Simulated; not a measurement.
# The substitutional impurity F_O in Al2O3 (R-3c) at charge +1, part 2 of 2

Wanted: the geometry of F_O at charge +1 in Al2O3 (R-3c), and the states that it brings. We take a cell of 80 host atoms with 1 O taken out and 1 F put in.

Plane-wave PAW DFT, PBEsol; relaxation and single points of a defect supercell at fixed charge in a uniform background.

So far: Starting point; Relaxing the atoms, PBEsol.

## 3. Levels and charges at this geometry

Level of this step: plane-wave PAW DFT, PBEsol; single point of a charged defect supercell on the structure relaxed with PBEsol; PAW set soft_1.

The relaxed structure is kept and the sampling changed to a 2×2×2 shifted mesh. This run also reports how far each state near the gap is spread.

The sampling is now a 2×2×2 shifted mesh.

The input, qp1.point/input.yaml:

```yaml
crystal:
  checkpoint: "../qp1.relax.run"
  host: checkpoint
total_charge: 1
basis:
  ecutwfc: 420
  xc_grid: 2
hamiltonian:
  xc: pbesol
  pseudopotentials: { kind: paw, paw: { folder: soft_1 }, xc_functional: pbe }
kpoints:
  mp_grid: { grid: [2, 2, 2], shift: [0.5, 0.5, 0.5] }
scf:
  occupations: { method: fermi_dirac, width: 0.01 }
  max_iter: 100
output:
  forces: true
  eigenvalues: true
  charged_corrections:
    epsilon: [3.29, 3.29, 3.26]
    static_epsilon: [9.66, 9.66, 11.75]
    defect_position: [0.625, 0.277916, 0.472084]
  eigenstates: { localisation: true }
  populations: true
  band_densities: [{ bands: [v1, v1] }, { bands: [c1, c1] }]
  write_density: true
  write_potential: true
  volumetric_format: npy
  elf: true
checkpoint:
  read: "../qp1.relax.run"
  write: "../qp1.point.run"
  compress: false
  write_wavefunctions: false
  write_every: 100000
```

Command:

```sh
$ dft run input.yaml --threads 4 --pin off --max-ram 7536MiB --backend cpu --events-out ev --progress --plain --runs-dir out
```

Numbers of over 12 decimals in the logs are rounded to 6 here.

Log:

```text
[...]
Warning: the atoms were moved onto the symmetric positions of the space group found under crystal.symmetry.tolerance 1.0e-5 (fractional; [...]
Warning: checkpoint.read: the run can stay near the saved state's solution: 40 site(s) moved relative to the saved geometry (max |Δs| = 2.867e-6 fractional); [...]
crystal.checkpoint: the structure is that of <dir>, a `relax` run, at its step 5: its result, under pbesol at a charge of 1 e; 80 atoms read, 0 with a starting moment; crystal.structure_sha256 for this input is
[...]
Crystal: 80 atoms, lattice volume = 684.717 Å³
Basis set: ecut = 420 eV, 13355 PW (Γ), exchange–correlation on 144×144×144 points (8 copies of the dense FFT grid, shifted against one another)
Bands: 272, of which v1, the nominal top of the filled ones, is band 192 counted from 1 (191 counted from 0)
Symmetry: 2 space group operations
[...]
k-points: 3 of 8 (time reversal used)
[...]
iter 1 solved again at ethr=1.82e-7 eV; its pass at ethr=3.10e-3 eV (dr2=7.01e-4 eV) is discarded
[...]
SCF iter   6: F=-44080.470997 eV  HF=-44080.470997 eV  |F-HF|=2.00e-9  |Δ(HF+E_count)|=   3.78e-8  Δρ=1.18e-6  dr2=7.13e-9  ethr=2.60e-11  ⟨swp⟩=7.3  Hψ=4164  notcnv=0
SCF 1 converged in 6 iterations: F = -44080.470997 eV  dr2 = 7.13e-9
[...]
SCF converged after 6 iterations
Free energy (F): -44080.470997 eV
[...]
Internal energy: -44080.470997 eV  (E = F + TS)
E sigma→0 (E₀):  -44080.470997 eV
Fermi energy:    10.581578 eV
[...]
--- Forces (eV/Å), atoms counted from 1 ---
  atom   1  Al    -0.00005462    -0.00073079     0.00422021
  atom   2  Al     0.00361618    -0.00175374    -0.00169075
  [... 13 atoms left out ...]
  atom  16  O      0.00324575     0.00353987    -0.00185655
  [... 1 atom left out ...]
  atom  18  O     -0.00742130     0.00810173    -0.00245213
  [... 22 atoms left out ...]
  atom  41  Al    -0.00028931    -0.00400858     0.00169075
  [... 7 atoms left out ...]
  atom  49  F      0.00452589    -0.00783907     0.00000000
  [... 3 atoms left out ...]
  atom  53  Al    -0.00155011     0.00013039     0.00587461
  atom  54  Al     0.00066213     0.00140763    -0.00587461
  [... 2 atoms left out ...]
  atom  57  O     -0.00816288    -0.00797365     0.00255734
  atom  58  O     -0.00330565     0.01047790     0.00245213
  [... 21 atoms left out ...]
  atom  80  O     -0.00468849    -0.00104096     0.00185655
  max |Σ_I F_I| component: 6.91e-7 eV/Å
[...]
F Makov-Payne    = n/a  (the rows are of the electrons' constant alone; dft place-levels tells what screens the charge)
[...]
--- Band table (eV) ---
[...]
[... further k-points left out ...]
--- Löwdin populations: 80 sites ---
  site symbol       q [e]
     0     Al      1.7332
     1     Al      1.7143
  [... 13 atoms left out ...]
    15      O      6.7639
  [... 1 atom left out ...]
    17      O      6.7639
  [... 22 atoms left out ...]
    40     Al      1.7143
  [... 7 atoms left out ...]
    48      F      7.3833
  [... 3 atoms left out ...]
    52     Al      1.7120
    53     Al      1.7120
  [... 2 atoms left out ...]
    56      O      6.7699
    57      O      6.7639
  [... 21 atoms left out ...]
    79      O      6.7639
  spilling = 0.007759 (of n_electrons = 384.000000)
--- Band densities, each state counted as filled ---
  window                                       electrons  max residual (eV)  cut levels
  bands: [v1, v1]                               2.000000             1.5e-9           0
  bands: [c1, c1]                               2.000000             2.7e-4           0
```

It took 65 s on 4 threads of Intel Xeon Platinum 8175M at 2.50GHz (Skylake/Cascade Lake), shared host; peak memory 2.8 GiB.

The column dr2 measures how far the density is from self-consistency, as an energy; F and HF (Harris–Foulkes) agree once it is small.

Under PBEsol at a 2×2×2 shifted mesh the largest force component on this structure is 0.01 eV/Å.

States next to the filling edge at the first k-point, on the run's own zero (eigenstates.tsv). The participation number counts the atoms that a state is spread over, of 80; bands count from 0.

```csv
spin,band,energy (eV),occupation,participation,largest share on,share
both,186,7.237,2.00,33.6,O38,0.07
both,187,7.247,2.00,38.1,O27,0.06
both,188,7.280,2.00,42.2,O19,0.04
both,189,7.297,2.00,33.7,O67,0.06
both,190,7.444,2.00,46.5,O10,0.04
both,191,7.450,2.00,46.1,O59,0.03
both,192,13.709,0.00,74.2,F49,0.03
both,193,15.174,0.00,67.0,F49,0.05
both,194,15.947,0.00,33.5,F49,0.11
both,195,16.398,0.00,67.7,Al53,0.03
both,196,16.486,0.00,72.4,Al53,0.03
```

Under PBEsol at the first k-point of a 2×2×2 shifted mesh, the highest filled state is spread over 46 of 80 atoms, and the lowest empty one, 6.26 eV above it, is spread over 74 of 80 atoms.

Valence electrons by atom (Löwdin), nearest atoms first, with the excess over far atoms of the same element, which can also hold differences between inequivalent host sites (the log counts sites from 0):

```csv
atom,distance from the centre (Å),electrons,excess
F49,0.12,7.383,-
Al2,2.00,1.714,-0.022
Al41,2.00,1.714,-0.022
Al54,2.09,1.712,-0.025
Al53,2.10,1.712,-0.025
O16,2.48,6.764,-0.005
O80,2.48,6.764,-0.005
O18,2.60,6.764,-0.005
```

Smooth density of the highest filled band in the bc plane at fractional x = 0.625, through the centre, with atoms of Al and F and O within 0.45 Å of it.

Values in units of 1e-2 Å⁻³, 13 rows by 16 columns, each cell a mean:
```
0.3 0.2 0.1 1.0 3.7 3.2 0.2 0.1 0.4 0.3 0.1 0.7 3.2 1.8 0.1 0.1
0.1 0.3 0.1 0.0 0.2 0.7 0.3 0.0 0.2 0.4 0.2 0.0 0.3 0.5 0.1 0.0
0.0 0.0 0.0 0.0 0.1 0.0 0.0 0.0 0.0 0.0 0.1 0.0 0.1 0.1 0.0 0.0
0.0 0.0 0.0 0.0 0.2 0.4 0.1 0.0 0.0 0.1 0.0 0.0 0.2 0.4 0.1 0.0
0.0 0.0 0.0 0.0 0.1 0.2 0.2 0.0 0.1 0.0 0.0 0.1 0.1 0.2 0.2 0.0
0.0 0.0 0.0 0.0 0.0 0.0 0.0 0.0 0.0 0.0 0.2 1.1 0.8 0.1 0.0 0.0
0.2 0.1 0.0 0.1 0.3 0.0 0.0 0.0 0.1 0.0 0.1 1.5 4.8 0.8 0.0 0.1
0.3 0.3 0.1 0.0 0.1 0.2 0.0 0.0 0.2 0.3 0.0 0.1 2.1 2.4 0.2 0.1
0.0 0.1 0.1 0.0 0.0 0.0 0.0 0.0 0.0 0.1 0.1 0.0 0.1 0.2 0.1 0.0
0.0 0.0 0.0 0.0 0.1 0.1 0.0 0.0 0.0 0.0 0.0 0.0 0.3 0.3 0.0 0.0
0.1 0.0 0.0 0.0 0.1 0.3 0.2 0.0 0.0 0.0 0.0 0.0 0.2 0.6 0.2 0.0
0.0 0.0 0.1 0.2 0.0 0.1 0.1 0.0 0.0 0.0 0.0 0.1 0.1 0.1 0.2 0.1
0.1 0.0 0.3 2.5 1.9 0.3 0.0 0.1 0.1 0.0 0.1 1.3 2.0 0.3 0.0 0.0
```
Columns run along b (10.3 Å), rows up along c (10.3 Å). Atoms in or near the plane, at fractional coordinates: Al at (0.07, 0.08), Al at (0.18, 0.18), F at (0.29, 0.46), Al at (0.06, 0.58), Al at (0.17, 0.69), O at (0.28, 0.97), Al at (0.57, 0.07), Al at (0.68, 0.18), O at (0.78, 0.47), Al at (0.57, 0.57), Al at (0.67, 0.68), O at (0.78, 0.97).

Smooth density of the lowest empty band in the bc plane at fractional x = 0.625, through the centre, with atoms of Al and F and O within 0.45 Å of it.

Ten steps, logarithmic in the rise over the least value, from '0' (0.00 Å⁻³) to '9' (0.13 Å⁻³), each cell a mean:
```
00112025651011000111046740110
00001103552001000001014651011
00001111110011000001100220121
11001222111111100001111001122
11222222112221111111111112222
11222221001221111112211001221
00233321010011100111111000111
11234543111012111111111000012
23445665420001221111111100022
23555556542112211211011111122
23566423344322211220011012223
22456437733332211221145301222
00245538972232001122146630111
01114434774232100012114540111
00101343231233200001210110122
11000233323343310001211000122
11111222233343321112211111112
11222221012232211122210001111
00111111000012101111110000011
11112111100001111111111000011
11111222210001211122211100011
11111111221112211221111110012
21111011112222211121121011112
11111035410111111111245300111
```
Columns run along b (10.3 Å), rows up along c (10.3 Å). Atoms in or near the plane, at fractional coordinates: Al at (0.07, 0.08), Al at (0.18, 0.18), F at (0.29, 0.46), Al at (0.06, 0.58), Al at (0.17, 0.69), O at (0.28, 0.97), Al at (0.57, 0.07), Al at (0.68, 0.18), O at (0.78, 0.47), Al at (0.57, 0.57), Al at (0.67, 0.68), O at (0.78, 0.97).

ELF in the bc plane at fractional x = 0.625, through the centre, with atoms of Al and F and O within 0.45 Å of it. It is the smooth field of the valence electrons, not physical close to the nuclei.

Ten even steps from '_' (0.02) to '@' (0.82), each cell a mean:
```
%%@@%%--::##@@##==%%%%--__--##@@@@**..==@@@@++**@@**....++
##@@@@##::::**@@%%%%@@**....**%%@@%%++..==%%@@%%@@%%--__--
==##%%##==__..==##%%%%**::__::**%%%%**::__::**%%@@%%==__..
..--++**++..____..--==--..____::==****--______::====::____
__..::--::....::::..____________..::--::....::..__________
__..::..____::**##**--________....::..__..==****==..______
....::--..__..##@@@@##==..__......::::____==@@@@%%++::__..
::....::::____==@@@@@@##--..::::......____..**@@@@%%++::..
::::::....____..==##%%##**::..::::..........::++####**--..
__......__..::::..::======::______....--**##==::::--==--__
________..--####**::____......______::**@@@@@@**::____....
**++::__..**@@@@@@%%--____::==++::__::%%@@%%%%@@##::__..==
%%@@%%++..--%%%%**%%%%::__--##@@@@++..==@@@@++**@@**....++
##@@@@%%--__==%%%%%%@@**....**%%@@%%==..==%%@@%%@@%%--__--
==##%%%%++..__--##%%%%**..__::**%%%%**::__::**%%@@%%==__..
..--++##++::____..::==--______::==****--______::----::____
__..::----......::..____________..::--::....::..__________
__..::..____::++##**--..________......__..==****==::______
....::::..__..**@@@@##==..__......::::____==%%@@%%**::__..
::........____--%%@@%%##--....::......____..**@@@@%%++::..
::::............--**####++::..::::............++####**==..
______..::==****--..::----::______....--**##==::::--==--..
______..++%%@@@@%%==..____....______::**@@@@@@##::____....
**++..__++@@@@%%%%@@==____::++++--__::%%@@@@%%@@##::__..--
```
Columns run along b (10.3 Å), rows up along c (10.3 Å). Atoms in or near the plane, at fractional coordinates: Al at (0.07, 0.08), Al at (0.18, 0.18), F at (0.29, 0.46), Al at (0.06, 0.58), Al at (0.17, 0.69), O at (0.28, 0.97), Al at (0.57, 0.07), Al at (0.68, 0.18), O at (0.78, 0.47), Al at (0.57, 0.57), Al at (0.67, 0.68), O at (0.78, 0.97).

From the caveats of place-levels on the PBEsol run of this state at a 2×2×2 shifted mesh, each cut to its opening words:

- charge +1: it parts from the run at its places by a charge that spreads by about 2.5 Å along one vector (1.4 Å or more is wide), by its potential at epsilon [3.29, 3.29, [...]

## 4. Results

```yaml
charge: +1
total_moment: none, the run has no spin polarisation
energy_gained_in_the_first_finished_relaxation_of_this_state_as_set_up: 3.08 eV, from the randomly displaced start
largest_displacement_from_the_ideal_sites: 0.14 Å
neighbours_of_f49: Al 1.94, Al 1.94, Al 2.18, Al 2.18, O 2.58, O 2.58, O 2.62, O 2.62 Å
move_of_f49_off_its_site: 0.12 Å
highest_filled_state_at_the_first_k_point: spread over 46 of 80 atoms
lowest_empty_state_at_the_first_k_point: 6.26 eV above it, spread over 74 of 80 atoms
```

What this shows: At charge +1 the cell relaxes by 3.08 eV from its start (a figure that depends in part on that start) in its first finished relaxation; after the last one (PBEsol) atoms stand up to 0.14 Å from the ideal sites; at the first k-point the highest filled state is spread over 46 of 80 atoms and the lowest empty one lies 6.26 eV above it. place-levels (PBEsol) holds charge +1 at 0 μB, and puts (+1/0) at 6.05 eV (with band filling) (no change of the lowest state) above the valence top, with a gap of 6.04 eV. The energy fell by 3.084 eV from the randomly displaced start; against the sites as typed, Al41 ends farthest off, by 0.14 Å, once the mean shift is taken out. Against a neutral run at the same places, place-levels reads the difference in charge as wide (2.53 Å where it is widest against the cell, wide from 1.36 Å); the carrier so read can be that of either run. What this leaves open: PBEsol makes the gap too small and tends to spread out bound carriers.

[Logs are printed without paths, hosts, clocks, repeated set-up lines and the standing remarks that a program may print on its own settings, such as how far it seeks lower states.]

[Hosts, paths, dates, database ids (printed as entryN), source tags and the programs' standing remarks are cut or masked in the printed files.]

[A defect's name tells the site on which it was built; relaxed atoms can leave that site.]

[For some hosts the program warned that the k-mesh of the response run may be too coarse for force constants and the static dielectric constant; such warnings are not shown here.]
